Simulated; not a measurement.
## Te2Mo (layers cut from the bulk crystal): the gap up the ladder of methods

Wanted: a ladder of band gaps for Te2Mo (layers cut from the bulk crystal), from density functionals to G0W0.

Calculated with an electronic-structure code; density functionals, hybrids and G0W0, plane waves, PAW.

Most raw output is cut from this account.

In doubt: masses and optical values from hybrid runs of this build are listed as unsure (step 7), which bears on the screening that GW takes from such a start.

## (1) Set-up

The cell holds 6 atoms: 4 Te and 2 Mo. Its edges and angles: a = 3.439 Å, b = 3.439 Å, c = 43.800 Å, α = 90.0°, β = 90.0°, γ = 120.0°. It derives from Te2Mo. Regions: layer 1, 3 atoms (2 Te and 1 Mo); layer 2, 3 atoms (2 Te and 1 Mo). Vacuum lies along c.

The structure was relaxed with PBEsol-D3(BJ). At the settings of the band run the largest force is still 0.12 eV/Å. The runs that relaxed it are not among those shown. Spin-orbit coupling is left out unless a step names it. The default PAW set here is soft_2. Its files were made with PBE. The Coulomb interaction is cut off across the vacuum.

## (2) PBEsol on the 6×6×1 mesh

Levels along a band path and on the mesh show where this functional puts the band edges.

This step: DFT, PBEsol, plane waves, PAW.

The input, input.yaml:

```yaml
crystal:
  lattice:
    - [3.4389077306, 0.0, 0.0]
    - [-1.7194538653, 2.978181456, 0.0]
    - [0.0, 0.0, 43.8]
  atoms:
    - { symbol: Te, position: [0.3333333333, 0.6666666667, 0.3824180727] }
    - { symbol: Mo, position: [0.6666666667, 0.3333333333, 0.4238418147] }
    - { symbol: Te, position: [0.3333333333, 0.6666666667, 0.4653490213] }
    - { symbol: Te, position: [0.6666666667, 0.3333333333, 0.5346509787] }
    - { symbol: Mo, position: [0.3333333333, 0.6666666667, 0.5761581853] }
    - { symbol: Te, position: [0.6666666667, 0.3333333333, 0.6175819273] }
  periodic: [true, true, false]
kpoints:
  mp_grid: { grid: [6, 6, 1] }
  band_path:
    path:
      - [0, 0, 0]
      - [0.5, 0, 0]
      - [0.3333333333333, 0.3333333333333, 0]
      - [0, 0, 0]
    npoints: 6
hamiltonian:
  xc: pbesol
scf:
  occupations: { method: fermi_dirac, width: 0.02 }
  n_extra_bands: 6
output:
  eigenvalues: true
  forces: true
  stress: true
```

The run is started by

```
> dft run input.yaml --threads 32 --pin off --max-ram 129024MiB --backend cuda --events-out ev --progress --plain --runs-dir out --devices 1 --max-vram 157GiB  # rebuilt from the run's record
```

Run time: 1.7 s. Hardware: 1 × NVIDIA GB200 with 32 threads of Arm Neoverse V2, shared host; peak memory 1.2 GiB; 4.5 s of CPU time.

Numbers from this step:

```
filled bands                    : 46
gap                             : 0.7385 eV
valence top at                  : Γ
conduction bottom at            : k = (0.222, 0.222, 0.000)
least direct gap                : 1.260 eV
cell height                     : 43.8 Å
thickness between outer atoms   : 10.30 Å
ionisation potential (top face) : 4.585 eV
electron affinity (top face)    : 3.846 eV
```

Over mesh and path the gap is 0.738 eV, from k = Γ to k = (0.222, 0.222, 0.000). The least direct gap found is 1.260 eV, at k = (0.333, 0.333, 0.000). On the 6×6×1 mesh alone the same run gives 0.754 eV, so that mesh misses an edge of PBEsol: 0.754 − 0.738 = +0.016 eV.

## (3) PBEsol+SOC on the 6×6×1 mesh

This run has two-component orbitals with spin-orbit coupling.

This step: DFT, PBEsol with spin-orbit coupling, plane waves, PAW.

input.yaml, as its differences from that of step 2:

```diff
@@ -17,7 +17,7 @@
     path:
-      - [0, 0, 0]
-      - [0.5, 0, 0]
-      - [0.3333333333333, 0.3333333333333, 0]
-      - [0, 0, 0]
-    npoints: 6
+      - [0.0, 0.0, 0.0]
+      - [0.5, 0.0, 0.0]
+      - [0.3333333333, 0.3333333333, 0.0]
+      - [0.2222222222, 0.2222222222, 0.0]
+    npoints: 1
 hamiltonian:
@@ -26,3 +26,6 @@
   occupations: { method: fermi_dirac, width: 0.02 }
-  n_extra_bands: 6
+  n_extra_bands: 12
+magnetization:
+  noncollinear: true
+  spin_orbit: true
 output:
```

Run time: 2 s. Hardware: 1 × NVIDIA GB200 with 32 threads; peak memory 1.4 GiB; 7.8 s of CPU time.

This step gave:

| Property | Result |
| --- | --- |
| gap | 0.7431 eV |
| valence top at | Γ |
| conduction bottom at | k = (0.222, 0.222, 0.000) |
| least direct gap | 1.190 eV |
| cell height | 43.8 Å |
| thickness between outer atoms | 10.30 Å |
| ionisation potential (top face) | 4.571 eV |
| electron affinity (top face) | 3.827 eV |

Over mesh and listed points the gap is 0.743 eV, from k = Γ to k = (0.222, 0.222, 0.000). The least direct gap found is 1.190 eV, at k = (0.333, 0.333, 0.000). On the 6×6×1 mesh alone the same run gives 0.762 eV, so that mesh misses an edge of PBEsol+SOC: 0.762 − 0.743 = +0.019 eV. PBEsol+SOC against PBEsol: 0.743 − 0.738 = +0.005 eV, with the same mesh, set of files (read in its fully relativistic form for the spin-orbit run) and cutoff, and both edges at the same k points. The spin-orbit run sees mesh and listed points alone, so its gap is an upper bound: the coupling can move an edge off these points, and the change over the zone, its sign included where it is small, is not known.

## (4) r2SCAN on the 6×6×1 mesh

r2SCAN is a meta-GGA: it depends on the kinetic-energy density as well as on the density and its gradient.

This step: DFT, r2SCAN, plane waves, PAW.

input.yaml, as its differences from that of step 3:

```diff
@@ -23,9 +23,6 @@
 hamiltonian:
-  xc: pbesol
+  xc: r2scan
 scf:
-  occupations: { method: fermi_dirac, width: 0.02 }
-  n_extra_bands: 12
-magnetization:
-  noncollinear: true
-  spin_orbit: true
+  occupations: { method: fixed }
+  n_extra_bands: 6
 output:
```

Wall time 1.8 s (1 × NVIDIA GB200 with 32 threads); peak memory 1.7 GiB.

Numbers from this step:

```yaml
gap: 0.8786 eV
valence_top_at: Γ
conduction_bottom_at: k = (0.222, 0.222, 0.000)
least_direct_gap: 1.354 eV
ionisation_potential_top_face: 4.670 eV
electron_affinity_top_face: 3.791 eV
```

Over mesh and listed points the gap is 0.879 eV, from k = Γ to k = (0.222, 0.222, 0.000). The least direct gap found is 1.354 eV, at k = (0.333, 0.333, 0.000). On the 6×6×1 mesh alone the same run gives 0.897 eV, so that mesh misses an edge of r2SCAN: 0.897 − 0.879 = +0.018 eV. r2SCAN against PBEsol: 0.879 − 0.738 = +0.141 eV. The runs also differ in plane-wave cutoff (420 eV and 500 eV), so how much of this comes from the functional alone is not known.

## (5) HSE06 on the 6×6×1 mesh

HSE06 mixes in a quarter of exact exchange at short range.

This step: DFT, HSE06, plane waves, PAW.

input.yaml, as its differences from that of step 4:

```diff
@@ -23,3 +23,3 @@
 hamiltonian:
-  xc: r2scan
+  xc: hse06
 scf:
@@ -29,3 +29 @@
   eigenvalues: true
-  forces: true
-  stress: true
```

Elapsed: 6.9 s, on 1 × NVIDIA GB200 with 32 threads; peak memory 2.7 GiB.

Numbers from this step:

- gap: 1.146 eV
- valence top at: Γ
- conduction bottom at: k = (0.222, 0.222, 0.000)
- least direct gap: 1.724 eV
- ionisation potential (top face): 4.829 eV
- electron affinity (top face): 3.683 eV
- exact-exchange fraction: 0.25

Over mesh and listed points the gap is 1.146 eV, from k = Γ to k = (0.222, 0.222, 0.000). The least direct gap found is 1.724 eV, at k = (0.333, 0.333, 0.000). On the 6×6×1 mesh alone the same run gives 1.172 eV, so that mesh misses an edge of HSE06: 1.172 − 1.146 = +0.026 eV. HSE06 against PBEsol: 1.146 − 0.738 = +0.408 eV, with the same mesh, files and cutoff, and both edges at the same k points.

## (6) G0W0@PBEsol, 9×9×1 mesh, 1018 empty bands, screening to 100 eV

G0W0 replaces the xc potential by a self-energy built once from the orbitals of the start. Levels are corrected in the window of bands that the input names, at points of the mesh.

This step: G0W0 on PBEsol, plane waves, PAW.

input.yaml, as its differences from that of step 5:

```diff
@@ -14,16 +14,13 @@
 kpoints:
-  mp_grid: { grid: [6, 6, 1] }
-  band_path:
-    path:
-      - [0.0, 0.0, 0.0]
-      - [0.5, 0.0, 0.0]
-      - [0.3333333333, 0.3333333333, 0.0]
-      - [0.2222222222, 0.2222222222, 0.0]
-    npoints: 1
+  mp_grid: { grid: [9, 9, 1] }
 hamiltonian:
-  xc: hse06
+  xc: pbesol
 scf:
   occupations: { method: fixed }
-  n_extra_bands: 6
-output:
-  eigenvalues: true
+  convergence: { dr2_threshold: 1.0e-10 }
+gw:
+  n_empty_bands: 1018
+  ecut_chi: 100.0
+  qp_bands: [v2, c2]
+  qp_kpoints: band_edges
+  screening: { model: contour_deformation }
```

Run time: 56 s. Hardware: 1 × NVIDIA GB200 with 32 threads; peak memory 5.6 GiB; 3.4 min of CPU time.

Numbers from this step:

- bands summed: 1064
- plane waves in the screening matrix: 1013
- G0W0 gap over the corrected points: 1.197 eV
- k of the valence top: 0, 0, 0
- k of the conduction bottom: 0.2222, 0.2222, 0
- starting gap on the mesh: 0.7370 eV
- Z at the valence top: 0.7322
- Z at the conduction bottom: 0.7233
- least direct G0W0 gap over the corrected points: 1.681 eV

Over 10 of 12 irreducible mesh points the G0W0 gap is 1.197 eV, from k = Γ to k = (0.222, 0.222, 0.000). The PBEsol gap of this run on the mesh is 0.737 eV. The two states that bound the G0W0 gap lie that far apart at the start, so the correction of the gap is 1.197 − 0.737 = +0.460 eV.

## (7) G0W0@HSE06, 9×9×1 mesh, 473 empty bands, screening to 60 eV

This step: G0W0 on HSE06, plane waves, PAW.

input.yaml, as its differences from that of step 6:

```diff
@@ -16,9 +16,8 @@
 hamiltonian:
-  xc: pbesol
+  xc: hse06
 scf:
   occupations: { method: fixed }
-  convergence: { dr2_threshold: 1.0e-10 }
 gw:
-  n_empty_bands: 1018
-  ecut_chi: 100.0
+  n_empty_bands: 473
+  ecut_chi: 60
   qp_bands: [v2, c2]
```

Run time: 64 s. Hardware: 1 × NVIDIA GB200 with 32 threads; peak memory 4.3 GiB; 3.7 min of CPU time.

Numbers from this step:

```
bands summed                                    : 519
plane waves in the screening matrix             : 463
G0W0 gap over the corrected points              : 1.296 eV
k of the valence top                            : 0, 0, 0
k of the conduction bottom                      : 0.2222, 0.2222, 0
starting gap on the mesh                        : 1.147 eV
Z at the valence top                            : 0.7636
Z at the conduction bottom                      : 0.7566
least direct G0W0 gap over the corrected points : 1.874 eV
```

Over 10 of 12 irreducible mesh points the G0W0 gap is 1.296 eV, from k = Γ to k = (0.222, 0.222, 0.000). The HSE06 gap of this run on the mesh is 1.147 eV. The two states that bound the G0W0 gap lie that far apart at the start, so the correction of the gap is 1.296 − 1.147 = +0.149 eV. G0W0@HSE06 against G0W0@PBEsol with 1064 bands: 1.296 − 1.197 = +0.099 eV. The runs also differ in empty bands (1018 and 473) and screening cutoff (eV) (100.0 and 60), so how much of this comes from the start alone is not known.

## (8) All levels together

Each gap is the least one over the points named; times are wall times on shared hosts, not benchmarks. A G0W0 time includes the run's own self-consistent start. Runs with listed points see these and the mesh alone, so an edge that moves elsewhere is missed. Rows marked * are further runs, not shown as steps, whose inputs differ from the G0W0 step on the same start in the columns given; solver thresholds can differ too.

```csv
level,mesh,"files, cutoff","bands summed, screening",points,gap (eV),valence top,conduction bottom,least direct gap (eV),time
PBEsol,6×6×1,"soft_2 PAW, 420 eV",-,mesh and path,0.738,Γ,"(0.222, 0.222, 0.000)",1.260,1.7 s
PBEsol+SOC,6×6×1,"soft_2 PAW, 420 eV",-,mesh and listed points,0.743,Γ,"(0.222, 0.222, 0.000)",1.190,2 s
r2SCAN,6×6×1,"soft_2 PAW, 500 eV",-,mesh and listed points,0.879,Γ,"(0.222, 0.222, 0.000)",1.354,1.8 s
HSE06,6×6×1,"soft_2 PAW, 420 eV",-,mesh and listed points,1.146,Γ,"(0.222, 0.222, 0.000)",1.724,6.9 s
G0W0@PBEsol*,9×9×1,"soft_2 PAW, 420 eV","461, 55 eV",10 of 12 irreducible mesh points,1.118,Γ,"(0.222, 0.222, 0.000)",1.684,19 s
G0W0@PBEsol,9×9×1,"soft_2 PAW, 420 eV","1064, 100 eV",10 of 12 irreducible mesh points,1.197,Γ,"(0.222, 0.222, 0.000)",1.681,56 s
G0W0@HSE06,9×9×1,"soft_2 PAW, 420 eV","519, 60 eV",10 of 12 irreducible mesh points,1.296,Γ,"(0.222, 0.222, 0.000)",1.874,64 s
```

## (9) Results

| Quantity | Value |
| --- | --- |
| PBEsol, over mesh and path | 0.738 eV |
| PBEsol+SOC, over mesh and listed points | 0.743 eV |
| r2SCAN, over mesh and listed points | 0.879 eV |
| HSE06, over mesh and listed points | 1.146 eV |
| G0W0@PBEsol (1064 bands, 9×9×1), over 10 of 12 irreducible mesh points | 1.197 eV |
| G0W0@HSE06, over 10 of 12 irreducible mesh points | 1.296 eV |
| known limits | finite bands, screening cutoff and k mesh; no spin-orbit coupling in G0W0 |

**Reading.** The rows run from 0.738 eV (PBEsol) to 1.296 eV (G0W0@HSE06). They differ in mesh, plane-wave cutoff, bands and screening cutoff of G0W0 and the points over which the gap was sought as well as in level, so only pairs that share these are like for like. PBEsol+SOC against PBEsol: 0.743 − 0.738 = +0.005 eV, with the same mesh, set of files (read in its fully relativistic form for the spin-orbit run) and cutoff, and both edges at the same k points. The spin-orbit run sees mesh and listed points alone, so its gap is an upper bound: the coupling can move an edge off these points, and the change over the zone, its sign included where it is small, is not known. HSE06 against PBEsol: 1.146 − 0.738 = +0.408 eV, with the same mesh, files and cutoff, and both edges at the same k points. G0W0@PBEsol (1064 bands, 9×9×1) moves the gap of its own start on the mesh by 1.197 − 0.737 = +0.460 eV, between the same two levels. Both edges that PBEsol shows over mesh and path lie at k points of the 9×9×1 mesh. Levels at other points were not corrected, so a lower G0W0 gap elsewhere in the zone is not ruled out. G0W0@HSE06 moves the gap of its own start on the mesh by 1.296 − 1.147 = +0.149 eV, between the same two levels. Both edges that HSE06 shows over mesh and listed points lie at k points of the 9×9×1 mesh. Levels at other points were not corrected, so a lower G0W0 gap elsewhere in the zone is not ruled out. What spin-orbit coupling does to the G0W0 levels was not computed, so no sum with the G0W0 gap is formed. For G0W0@PBEsol: from 461 bands and 55 eV to 1064 bands and 100 eV the gap moves by 1.197 − 1.118 = +0.079 eV; bands and screening cutoff rise together, so their parts are not told apart. Two runs can't test a law of convergence, so the limit is not known. The other G0W0 rows are shown at one basis each (519 bands), so their distance from the limit is not known here. The G0W0 runs are scalar-relativistic. No pair of G0W0 runs that differ in the mesh alone is shown (9×9×1 is a supercell whose nearest images lie 31 Å apart), so the error from the mesh is not known here. G0W0 is shown with one set of atomic data (soft_2 PAW), so the error from the files is not known here.

[Paths, hosts, dates, memory and timing lines, banners, echoed tables and standing remarks are left out of the program output.]

[Logs are printed without paths, hosts, clocks, repeated set-up lines and the standing remarks that a program may print on its own settings, such as how far it seeks lower states.]

[Runs of the session that timed out or met a known fault of the program may be left out.]

[Cells called generated may have been cut or substituted from an entry of the Crystallography Open Database or the Materials Project.]

[Hosts, paths, dates, database ids (printed as entryN), source tags and the programs' standing remarks are cut or masked in the printed files.]
